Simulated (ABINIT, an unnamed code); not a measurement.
**Converging GW for CaC2 (C2/m) in ABINIT**

Aim: raise bands and screening cutoff together for CaC2 (C2/m) and follow gap and time.

Program: ABINIT 10.8.3. Level of theory: LDA and many-body steps on it, plane waves. Results are calculated unless marked as measured.

## 1. Starting point

It takes space group C2/m (No. 12, monoclinic). Conventional cell: a = 7.158 Å, b = 3.831 Å, c = 7.416 Å, α = 90.00°, β = 106.97°, γ = 90.00°. Nearest to Ca lie 9 C at 2.57 to 2.92 Å. Nearest to C lie 1 C at 1.25 Å and 4 Ca at 2.61 to 2.77 Å. C has 1 C at 1.25 Å and 5 Ca at 2.57 to 2.92 Å nearest. Farther neighbours are not listed.

The cell and positions are those that the Materials Project relaxed with its own functionals (PBE, PBE+U or r2SCAN), kept fixed.

## 2. Empty states on the mesh, 4×4×2 mesh, 338 bands

This step: ABINIT 10.8.3; DFT, LDA, plane waves, norm-conserving pseudopotentials.

The sums over transitions need many empty states on a uniform mesh; this step solves for them.

Input file run.abi:

```
acell 3*1.0 Angstrom
rprim 
  3.578898933300 -1.915293625000 -0.000000000000
  3.578898933300 1.915293625000 0.000000000000
  -2.164249283300 0.000000000000 7.092929654600
ntypat 2
znucl 20 6
natom 6
typat 1 1 2 2 2 2
xred 
  0.797409330000 0.797409330000 0.753510350000
  0.202590670000 0.202590670000 0.246489650000
  0.079222430000 0.079222430000 0.564307530000
  0.920777570000 0.920777570000 0.435692470000
  0.451857890000 0.451857890000 0.058250210000
  0.548142110000 0.548142110000 0.941749790000
pp_dirpath "pseudos"
pseudos "Ca.upf, C.upf"
ecut 37
ngkpt 4 4 2
nshiftk 1
shiftk 0 0 0
kptopt 1
chksymbreak 0
iscf -2
irdden 1
istwfk *1
nband 338
nbdbuf 30
tolwfr 1e-09
nstep 60
prtvol 0
indata_prefix "in"
outdata_prefix "out"
tmpdata_prefix "tmp"
```

Started as:

```
$ OMP_NUM_THREADS=1 mpirun -n 4 abinit run.abi > log
```

Numbers of over 12 decimals in the logs are rounded to 6 here.

Log:

```text
.Version 10.8.3 of ABINIT. v10.8.2 released Aug 2026.

 Symmetries : space group C2/m (# 12); Bravais mC (1-face-center monocl.)
[... echo of the input left out ...]
== DATASET  1 ==================================================================
-   mpi_nproc: 4, omp_nthreads: 1 (-1 if OMP is not activated)

--- !DatasetInfo
iteration_state: {dtset: 1, }
dimensions: {natom: 6, nkpt: 14, mband: 338, nsppol: 1, nspinor: 1, nspden: 1, mpw: 7080, }
cutoff_energies: {ecut:  37.0, pawecutdg:  -1.0, }
[...]
4.24384    4.24415    4.25900    4.26338    4.27006    4.28185    4.29156    4.30610
   4.33574    4.34826    4.35177    4.37484    4.37993    4.42079    4.44674    4.47266
   4.47959    4.48118
 prteigrs : prtvol=0 or 1, do not print more k-points.

== END DATASET(S) ==============================================================
================================================================================

 -outvars: echo values of variables after computation  --------
            nband         338
             nkpt          14
          spgroup          12
 [... the other variables as echoed above ...]

 Calculation completed.
```

The job ended after 9.5 min (4 MPI ranks of Arm Neoverse V1, shared host; peak memory 0.91 GiB; 38 min of CPU time).

This step gave:

```yaml
gap: 2.180 eV
k_of_the_valence_top: 0.5, 0.5, 0.5
k_of_the_conduction_bottom: 0.5, 0, 0.5
least_direct_gap: 2.620 eV
k_points_computed: 14
lowest_point_of_the_top_converged_band_above_the_valence_top: 109.7843 eV
```

On this mesh the gap is 2.180 eV.

The density comes from a self-consistent run that is not shown.

## 3. Screening, 4×4×2 mesh, 54 bands, screening to 76.2 eV

The RPA dielectric matrix is built and inverted for each q.

This step: RPA screening on LDA, plane waves, norm-conserving pseudopotentials.

Edit run.abi of step 2 so:

```diff
@@ -24,10 +24,11 @@
 chksymbreak 0
-iscf -2
-irdden 1
 istwfk *1
-nband 338
-nbdbuf 30
-tolwfr 1e-09
-nstep 60
-prtvol 0
+occopt 1
+irdwfk 1
+optdriver 3
+nband 54
+ecuteps 2.8
+inclvkb 2
+awtr 1
+symchi 1
 indata_prefix "in"
```

Log:

```text
.Version 10.8.3 of ABINIT. v10.8.2 released Aug 2026.

 Symmetries : space group C2/m (# 12); Bravais mC (1-face-center monocl.)
[... echo of the input left out ...]
== DATASET  1 ==================================================================
-   mpi_nproc: 4, omp_nthreads: 1 (-1 if OMP is not activated)

--- !DatasetInfo
iteration_state: {dtset: 1, }
dimensions: {natom: 6, nkpt: 14, mband: 54, nsppol: 1, nspinor: 1, nspden: 1, mpw: 7080, }
cutoff_energies: {ecut:  37.0, pawecutdg:  -1.0, }
electrons: {nelect:   3.60000000E+01, charge:   0.00000000E+00, occopt:   1.00000000E+00, tsmear:   1.00000000E-02, }

 SCREENING: Calculation of the susceptibility and dielectric matrices

 Based on a program developped by R.W. Godby, V. Olevano, G. Onida, and L. Reining.
 Incorporated in ABINIT by V. Olevano, G.-M. Rignanese, and M. Torrent.
.Using double precision arithmetic ; gwpc =  8

[... cell and pseudopotentials left out ...]
--------------------------------------------------------------------------------

 ==== K-mesh for the wavefunctions ====
 Number of points in the irreducible wedge :    14
[... list of points left out ...]
 Together with  4 symmetry operations and time-reversal symmetry
 yields    32 points in the full Brillouin Zone.

 ==== Q-mesh for the screening function ====
 Number of points in the irreducible wedge :    14
[... list of points left out ...]
 Together with  4 symmetry operations and time-reversal symmetry
 yields    32 points in the full Brillouin Zone.

 setmesh: FFT mesh size selected  =    25x   25x   48
          total number of points  =        30000

 vcoul_init : cutoff-mode = AUXILIARY_FUNCTION
 q-points for optical limit:   1
     1)      0.000010    0.000020    0.000030

- screening: taking advantage of time-reversal symmetry
- Maximum band index for partially occupied states nbvw = 18
- Remaining bands to be divided among processors   nbcw = 36
- Number of bands treated by each node ~9

 Number of electrons calculated from density =   36.0000; Expected =   36.0000
 average of density, n =  0.054861
 r_s =    1.6326
 omega_plasma =   22.5938 [eV]

 calculating chi0 at frequencies [eV] :
  1    0.000000E+00    0.000000E+00
  2    0.000000E+00    2.259375E+01

--------------------------------------------------------------------------------
  q-point number  1        q = ( 0.000000, 0.000000, 0.000000) [r.l.u.]
--------------------------------------------------------------------------------
[... chi0 elements left out ...]
 For q-point:  0.000010 0.000020 0.000030
  dielectric constant =   3.8896
  dielectric constant without local fields =   4.7499

  Average fulfillment of the sum rule on Im[epsilon] for q-point    1 :     44.58  [%]
[... wings left out ...]
  q-point number  2        q = ( 0.250000, 0.000000, 0.000000) [r.l.u.]
--------------------------------------------------------------------------------
[... chi0 elements left out ...]
  Average fulfillment of the sum rule on Im[epsilon] for q-point    2 :     53.50  [%]

 [... 12 further q-points ...]
```

Run time: 32 s. Hardware: 4 MPI ranks; peak memory 1.3 GiB; 2.2 min of CPU time.

Numbers from this step:

* ε∞ with local fields, on this mesh, along the program's q direction: 3.890
* the same without local fields: 4.750
* plasma frequency: 22.59 eV
* plane waves in the screening matrix: 145

Local fields lower ε∞ by 18 %. On a Γ-centred mesh this coarse the value itself is usually too large, while a short band sum pulls it down.

## 4. 54 bands, 76.2 eV

The self-energy is evaluated for the states that the input lists, and the levels follow from it, in one-shot runs by the linearised quasiparticle equation.

This step: G0W0 on LDA, plane waves, norm-conserving pseudopotentials.

Edit run.abi of step 3 so:

```diff
@@ -27,8 +27,19 @@
 irdwfk 1
-optdriver 3
+optdriver 4
 nband 54
+gwcalctyp 0
+ecutsigx 37
+symsigma 1
+nkptgw 3
+kptgw 
+  0.5000000000 0.5000000000 0.5000000000
+  0.5000000000 0.0000000000 0.5000000000
+  0.0000000000 0.0000000000 0.0000000000
+bdgw 
+  17 20
+  17 20
+  17 20
 ecuteps 2.8
-inclvkb 2
-awtr 1
-symchi 1
+irdscr 1
+ppmodel 1
 indata_prefix "in"
```

Log:

```text
.Version 10.8.3 of ABINIT. v10.8.2 released Aug 2026.

 Symmetries : space group C2/m (# 12); Bravais mC (1-face-center monocl.)
[... echo of the input left out ...]
== DATASET  1 ==================================================================
-   mpi_nproc: 4, omp_nthreads: 1 (-1 if OMP is not activated)

--- !DatasetInfo
iteration_state: {dtset: 1, }
dimensions: {natom: 6, nkpt: 14, mband: 54, nsppol: 1, nspinor: 1, nspden: 1, mpw: 7080, }
cutoff_energies: {ecut:  37.0, pawecutdg:  -1.0, }
electrons: {nelect:   3.60000000E+01, charge:   0.00000000E+00, occopt:   1.00000000E+00, tsmear:   1.00000000E-02, }

 SIGMA: Calculation of the GW corrections

 Based on a program developped by R.W. Godby, V. Olevano, G. Onida, and L. Reining.
 Incorporated in ABINIT by V. Olevano, G.-M. Rignanese, and M. Torrent.
.Using double precision arithmetic ; gwpc =  8

[... cell and pseudopotentials left out ...]
--------------------------------------------------------------------------------

 ==== K-mesh for the wavefunctions ====
 Number of points in the irreducible wedge :    14
[... list of points left out ...]
 Together with  4 symmetry operations and time-reversal symmetry
 yields    32 points in the full Brillouin Zone.

 ==== Q-mesh for screening function ====
 Number of points in the irreducible wedge :    14
[... list of points left out ...]
 Together with  4 symmetry operations and time-reversal symmetry
 yields    32 points in the full Brillouin Zone.

 vcoul_init : cutoff-mode = AUXILIARY_FUNCTION
 q-points for optical limit:   1
     1)      0.000010    0.000020    0.000030
 setmesh: FFT mesh size selected  =    45x   45x   75
          total number of points  =       151875

 Number of electrons calculated from density =   36.0000; Expected =   36.0000
 average of density, n =  0.054861
 r_s =    1.6326
 omega_plasma =   22.5938 [eV]

 === KS Band Gaps ===
  >>>> For spin  1
   Minimum direct gap =   2.6197 [eV], located at k-point      :   0.5000  0.0000  0.5000
   Fundamental gap    =   2.1803 [eV], Top of valence bands at :   0.5000  0.5000  0.5000
                                       Bottom of conduction at :   0.5000  0.0000  0.5000
 SIGMA fundamental parameters:
 PLASMON POLE MODEL  1
 number of plane-waves for SigmaX                 7077
 number of plane-waves for SigmaC and W            145
 number of plane-waves for wavefunctions          7077
 number of bands                                    54
 number of independent spin polarizations            1
 number of spinorial components                      1
 number of k-points in IBZ                          14
 number of q-points in IBZ                          14
 number of symmetry operations                       4
 number of k-points in BZ                           32
 number of q-points in BZ                           32
 number of frequencies for dSigma/dE                 9
 frequency step for dSigma/dE [eV]                0.25
 number of omega for Sigma on real axis              0
 max omega for Sigma on real axis  [eV]           0.00
 zcut for avoiding poles [eV]                     0.10

 EPSILON^-1 parameters (SCR file):
 dimension of the eps^-1 matrix on file            145
 dimension of the eps^-1 matrix used               145
 number of plane-waves for wavefunctions          7077
 number of bands                                    54
 number of q-points in IBZ                          14
 number of frequencies                               2
 number of real frequencies                          1
 number of imag frequencies                          1

 matrix elements of self-energy operator (all in [eV])

 Perturbative Calculation

--- !SelfEnergy_ee
iteration_state: {dtset: 1, }
kpoint     : [   0.500,    0.500,    0.500, ]
spin       : 1
KS_gap     :    4.447
QP_gap     :    6.814
Delta_QP_KS:    2.367
data: !SigmaeeData |
     Band     E0 <VxcDFT>   SigX SigC(E0)      Z dSigC/dE  Sig(E)    E-E0       E
       17   2.125 -14.384 -18.291   3.740   0.779  -0.284 -14.514  -0.130   1.995
       18   2.227 -14.478 -18.438   3.831   0.780  -0.282 -14.579  -0.100   2.127
       19   6.674 -11.734  -5.640  -3.360   0.829  -0.207  -9.468   2.266   8.941
       20   7.149 -11.508  -5.717  -3.279   0.828  -0.208  -9.429   2.079   9.228

--- !SelfEnergy_ee
iteration_state: {dtset: 1, }
kpoint     : [   0.500,    0.000,    0.500, ]
spin       : 1
KS_gap     :    2.620
QP_gap     :    4.610
Delta_QP_KS:    1.990
data: !SigmaeeData |
     Band     E0 <VxcDFT>   SigX SigC(E0)      Z dSigC/dE  Sig(E)    E-E0       E
       17   1.666 -13.992 -18.173   3.909   0.776  -0.289 -14.203  -0.211   1.455
       18   1.788 -14.117 -18.293   3.940   0.777  -0.287 -14.300  -0.183   1.605
[...]
--- !SelfEnergy_ee
iteration_state: {dtset: 1, }
kpoint     : [   0.000,    0.000,    0.000, ]
spin       : 1
KS_gap     :    3.342
QP_gap     :    5.609
Delta_QP_KS:    2.267
data: !SigmaeeData |
     Band     E0 <VxcDFT>   SigX SigC(E0)      Z dSigC/dE  Sig(E)    E-E0       E
[...]
18   1.958 -13.933 -16.654   2.495   0.788  -0.269 -14.111  -0.178   1.779
       19   5.300 -11.853  -6.579  -2.726   0.820  -0.220  -9.764   2.089   7.388
       20   6.204 -12.931  -7.276  -2.779   0.816  -0.226 -10.585   2.345   8.549

== END DATASET(S) ==============================================================
================================================================================

 -outvars: echo values of variables after computation  --------
           etotal      0.0000000000E+00
            nband          54
             nkpt          14
          spgroup          12
 [... the other variables as echoed above ...]

 Calculation completed.
```

Wall time 8.3 s (4 MPI ranks); peak memory 1.1 GiB.

Numbers from this step:

```yaml
g0w0_gap_on_the_points_computed: 4.087 eV
starting_gap_on_the_mesh: 2.180 eV
k_of_the_valence_top: 0.5, 0.5, 0.5
k_of_the_conduction_bottom: 0.5, 0, 0.5
z_at_the_valence_top: 0.78
z_at_the_conduction_bottom: 0.825
least_direct_g0w0_gap_on_the_computed_points: 4.609 eV
```

The gap on the mesh goes from 2.18 eV to 4.09 eV, a correction of +1.91 eV.

## 5. Screening, 4×4×2 mesh, 136 bands, screening to 141.5 eV

This step: RPA screening on LDA, plane waves, norm-conserving pseudopotentials.

Edit run.abi of step 4 so:

```diff
@@ -27,19 +27,8 @@
 irdwfk 1
-optdriver 4
-nband 54
-gwcalctyp 0
-ecutsigx 37
-symsigma 1
-nkptgw 3
-kptgw 
-  0.5000000000 0.5000000000 0.5000000000
-  0.5000000000 0.0000000000 0.5000000000
-  0.0000000000 0.0000000000 0.0000000000
-bdgw 
-  17 20
-  17 20
-  17 20
-ecuteps 2.8
-irdscr 1
-ppmodel 1
+optdriver 3
+nband 136
+ecuteps 5.2
+inclvkb 2
+awtr 1
+symchi 1
 indata_prefix "in"
```

Log:

```text
.Version 10.8.3 of ABINIT. v10.8.2 released Aug 2026.

 Symmetries : space group C2/m (# 12); Bravais mC (1-face-center monocl.)
[... echo of the input left out ...]
== DATASET  1 ==================================================================
-   mpi_nproc: 4, omp_nthreads: 1 (-1 if OMP is not activated)

--- !DatasetInfo
iteration_state: {dtset: 1, }
dimensions: {natom: 6, nkpt: 14, mband: 136, nsppol: 1, nspinor: 1, nspden: 1, mpw: 7080, }
cutoff_energies: {ecut:  37.0, pawecutdg:  -1.0, }
electrons: {nelect:   3.60000000E+01, charge:   0.00000000E+00, occopt:   1.00000000E+00, tsmear:   1.00000000E-02, }

 SCREENING: Calculation of the susceptibility and dielectric matrices

 Based on a program developped by R.W. Godby, V. Olevano, G. Onida, and L. Reining.
 Incorporated in ABINIT by V. Olevano, G.-M. Rignanese, and M. Torrent.
.Using double precision arithmetic ; gwpc =  8

[... cell and pseudopotentials left out ...]
--------------------------------------------------------------------------------

 ==== K-mesh for the wavefunctions ====
 Number of points in the irreducible wedge :    14
[... list of points left out ...]
 Together with  4 symmetry operations and time-reversal symmetry
 yields    32 points in the full Brillouin Zone.

 ==== Q-mesh for the screening function ====
 Number of points in the irreducible wedge :    14
[... list of points left out ...]
 Together with  4 symmetry operations and time-reversal symmetry
 yields    32 points in the full Brillouin Zone.

 setmesh: FFT mesh size selected  =    27x   27x   54
          total number of points  =        39366

 vcoul_init : cutoff-mode = AUXILIARY_FUNCTION
 q-points for optical limit:   1
     1)      0.000010    0.000020    0.000030

- screening: taking advantage of time-reversal symmetry
- Maximum band index for partially occupied states nbvw = 18
- Remaining bands to be divided among processors   nbcw = 118
- Number of bands treated by each node ~29

 Number of electrons calculated from density =   36.0000; Expected =   36.0000
 average of density, n =  0.054861
 r_s =    1.6326
 omega_plasma =   22.5938 [eV]

 calculating chi0 at frequencies [eV] :
  1    0.000000E+00    0.000000E+00
  2    0.000000E+00    2.259375E+01

--------------------------------------------------------------------------------
  q-point number  1        q = ( 0.000000, 0.000000, 0.000000) [r.l.u.]
--------------------------------------------------------------------------------
[... chi0 elements left out ...]
 For q-point:  0.000010 0.000020 0.000030
  dielectric constant =   3.8873
  dielectric constant without local fields =   4.7886

  Average fulfillment of the sum rule on Im[epsilon] for q-point    1 :     68.14  [%]
[... wings left out ...]
  q-point number  2        q = ( 0.250000, 0.000000, 0.000000) [r.l.u.]
--------------------------------------------------------------------------------
[... chi0 elements left out ...]
  Average fulfillment of the sum rule on Im[epsilon] for q-point    2 :     72.92  [%]

 [... 12 further q-points ...]
```

Elapsed: 2.7 min, on 4 MPI ranks; peak memory 2.4 GiB.

This step gave:

```yaml
eps_infinity_with_local_fields_on_this_mesh_along_the_program_s_q_direction: 3.887
the_same_without_local_fields: 4.789
plasma_frequency: 22.59 eV
plane_waves_in_the_screening_matrix: 361
```

(Continued in part 2 of 2.)

[Paths, hosts, dates, memory and timing lines, banners, echoed tables and standing remarks are left out of the program output.]

[Logs are printed without paths, hosts, clocks, repeated set-up lines and the standing remarks that a program may print on its own settings, such as how far it seeks lower states.]

[Runs of the session that timed out or met a known fault of the program may be left out.]

[Hosts, paths, dates, database ids (printed as entryN), source tags and the programs' standing remarks are cut or masked in the printed files.]

[G0W0 gaps are taken among the corrected bands and points alone; a level outside them can change the order at an edge.]

[Where the unnamed code stands beside ABINIT at settings called matched, ABINIT's density can come from a denser mesh and the files from another edition; pairs whose starting gaps differed by over 0.03 eV were left out, so agreement reads better than it is.]
